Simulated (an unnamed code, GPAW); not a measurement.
# GeS (model structure): what the settings do to the optical spectrum, part 2 of 2

How far do the settings move the optical read-outs of GeS (model structure)? The cell was made here by substitution or stacking, whether or not such a phase is known. The cell is first relaxed with the unnamed code.

GPAW 26.7.0; DFT, revPBE, plane-wave PAW (GPAW data sets), scalar-relativistic, RPA, optical limit.

So far. Step 3 (Ground state): There is a gap, 1.99 eV on this mesh (points off the mesh can give less), so no carriers' term is needed. Step 6 (Fewer bands): The static polarisability goes from 2.85 to 2.79 Å.

**7. Tetrahedron sum**

Another way to do the sum over the zone.

Input file df.py:

```python
from gpaw.response.df import DielectricFunction

df = DielectricFunction('full.gpw', frequencies={'type': 'nonlinear', 'domega0': 0.03, 'omega2': 8},
                        ecut=50,
                        eta=0.1,
                        nbands=61,
                        truncation='2D',
                        integrationmode='tetrahedron integration',
                        txt='df.txt')
for direction in ['x']:
    df.get_polarizability(xc='RPA', direction=direction, filename=f'df_{direction}.csv')
```

Started as:

```console
$ OMP_NUM_THREADS=1 python df.py
```

The log of the run:

```text
Using integrator: TetrahedronIntegrator
NonLinearFrequencyDescriptor(from 0.000 to 32.540 eV, 405 points)
Nonperiodic BCs:  [False False  True]
Using integrator: TetrahedronIntegrator
NonLinearFrequencyDescriptor(from 0.000 to 32.540 eV, 405 points)
Nonperiodic BCs:  [False False  True]

Calculating chi0 body with:
    Ground state adapter containing:
    Number of spins: 1
    Number of kpoints: 192
    Number of irreducible kpoints: 63
    Number of completely occupied states: 10
    Number of partially occupied states: 10

    Linear response parametrization:
[...]
63 groups of equivalent kpoints. 67.1875% reduction.

Calculating chi0 optical extensions with:
    Ground state adapter containing:
    Number of spins: 1
    Number of kpoints: 192
    Number of irreducible kpoints: 63
    Number of completely occupied states: 10
    Number of partially occupied states: 10

    Linear response parametrization:
    Number of frequency points: 405
    Planewave cutoff: 50.0
    Number of bands: 61
    Number of planewaves: 257
    Broadening (eta): 0.1
Integrating chi0 head and wings.

Symmetries of q_c:
    Direct symmetries (Uq -> q): 2
    Indirect symmetries (TUq -> q): 2
In total 4 allowed symmetries.

63 groups of equivalent kpoints. 67.1875% reduction.
```

This step gave:

```
static polarisability along x : 2.828 Å
strongest absorbance peak     : 4.942 eV
peak absorbance               : 11.76 %
```

The tetrahedron sum gives smoother curves; where it departs from the point sum, at least one of the two isn't converged on this mesh.

The absorbance of the free sheet has structure finer than the step of the table below, so its rows give means over 0.5 eV, whole bins alone (the curve runs from 0 to 16.1 eV). Peaks (eV: height): base run 2.90: 6.30, 4.61: 12.1, 4.98: 12.4, 6.76: 9.85, 9.15: 7.96; tetrahedron sum 4.93: 11.8, 9.15: 7.75, 11.87: 6.48.

The runs together. The absorbance of the free sheet by photon energy; means over each step:

```csv
photon energy (eV),base run (%),tetrahedron sum (%)
0.5,0.00726,0.00694
1.0,0.0340,0.0321
1.5,0.132,0.118
2.0,1.23,1.06
2.5,3.04,2.83
3.0,5.65,5.88
3.5,5.57,5.75
4.0,7.13,6.90
4.5,10.7,10.6
5.0,11.4,11.2
5.5,9.77,9.88
6.0,9.65,9.96
6.5,8.93,9.16
7.0,8.24,8.24
7.5,7.45,7.48
8.0,5.03,5.16
8.5,4.65,4.56
9.0,7.13,7.02
9.5,6.19,6.36
10.0,5.68,5.80
10.5,5.03,5.25
11.0,5.34,5.34
11.5,5.72,5.87
12.0,6.23,6.36
12.5,5.82,5.87
13.0,5.07,5.15
13.5,4.60,4.60
14.0,3.57,3.59
14.5,3.01,3.10
15.0,2.65,2.62
15.5,2.49,2.49
```

The static polarisability goes from 2.85 to 2.83 Å and the strongest peak goes from 5.00 to 4.94 eV.

**8. Local-field cutoff, 20 eV**

Local fields come from the short-wavelength part of the response; the cutoff sets how many plane waves describe it.

Input file df.py:

```python
from gpaw.response.df import DielectricFunction

df = DielectricFunction('full.gpw', frequencies={'type': 'nonlinear', 'domega0': 0.03, 'omega2': 8},
                        ecut=20,
                        eta=0.1,
                        nbands=61,
                        truncation='2D',
                        txt='df.txt')
for direction in ['z']:
    df.get_polarizability(xc='RPA', direction=direction, filename=f'df_{direction}.csv')
```

Started as:

```console
$ OMP_NUM_THREADS=1 python df.py
```

The log of the run:

```text
Using integrator: PointIntegrator
NonLinearFrequencyDescriptor(from 0.000 to 32.540 eV, 405 points)
Nonperiodic BCs:  [False False  True]
Using integrator: PointIntegrator
NonLinearFrequencyDescriptor(from 0.000 to 32.540 eV, 405 points)
Nonperiodic BCs:  [False False  True]

Calculating chi0 body with:
    Ground state adapter containing:
    Number of spins: 1
    Number of kpoints: 192
    Number of irreducible kpoints: 63
    Number of completely occupied states: 10
    Number of partially occupied states: 10

    Linear response parametrization:
    q_c: [0.0, 0.0, 0.0]
[...]
Calculating chi0 optical extensions with:
    Ground state adapter containing:
    Number of spins: 1
    Number of kpoints: 192
    Number of irreducible kpoints: 63
    Number of completely occupied states: 10
    Number of partially occupied states: 10

    Linear response parametrization:
    Number of frequency points: 405
    Planewave cutoff: 20.0
    Number of bands: 61
    Number of planewaves: 73
    Broadening (eta): 0.1
Integrating chi0 head and wings.

Symmetries of q_c:
    Direct symmetries (Uq -> q): 2
    Indirect symmetries (TUq -> q): 2
In total 4 allowed symmetries.

63 groups of equivalent kpoints. 67.1875% reduction.

Integral kind: spectral function wings
```

The local-field cutoff is low, so local fields may not be converged.

The runs together. The Im polarisability per area by photon energy; read off at these points:

```csv
photon energy (eV),base run (Å),"local-field cutoff, 20 eV (Å)"
0,0,0
1,5.1e-4,5.1e-4
2,0.00128,0.00130
3,0.00853,0.00917
4,0.0257,0.0262
5,0.0440,0.0442
6,0.0483,0.0476
7,0.0709,0.0706
8,0.0762,0.0770
9,0.198,0.188
10,0.180,0.154
11,0.210,0.179
12,0.216,0.182
13,0.224,0.209
14,0.354,0.318
15,0.448,0.421
16,0.668,0.632
```

**9. Result**

Missteps, static runs and runs along another axis are left out of this table.

Results by setting:

```csv
no.,run,static polarisability along x (Å)
1,"dielectric function, RPA",2.850
2,fewer bands,2.785
3,tetrahedron sum,2.828
```

**10. Results**

* static polarisability along x: 2.85 Å
* strongest absorbance peak: 5.00 eV
* peak absorbance: 12.5 %

The static polarisability moves most in “fewer bands” (-2 %). It changes by under 1 % in “tetrahedron sum”. In the base run the highest peak of the absorbance is 12.5 % of normally incident light, at 5.00 eV (E ∥ x, up to 16 eV). Across the runs of step 9 the static polarisability along x runs from 2.79 Å (fewer bands) to 2.85 Å (dielectric function, RPA). Excitons and phonon-assisted transitions are missing; revPBE gaps are as a rule too small, which pulls the onset down and the polarisability up. The sum runs over mesh points, so small or evenly spaced maxima can still be ripples of the mesh. The curves end at 16 eV, about where the summed bands run out. GPAW gives the polarisability directly, with the Coulomb interaction cut off across the sheet. Besides steps told in other documents, this task had 1 step that the program refused or didn't finish; those not told in a step above aren't shown.

[Machine, clock and banner lines and Python warnings are left out of the logs.]

[Logs are printed without paths, hosts, clocks, repeated set-up lines and the standing remarks that a program may print on its own settings, such as how far it seeks lower states.]

[Hosts, paths, dates, database ids (printed as entryN), source tags and the programs' standing remarks are cut or masked in the printed files.]
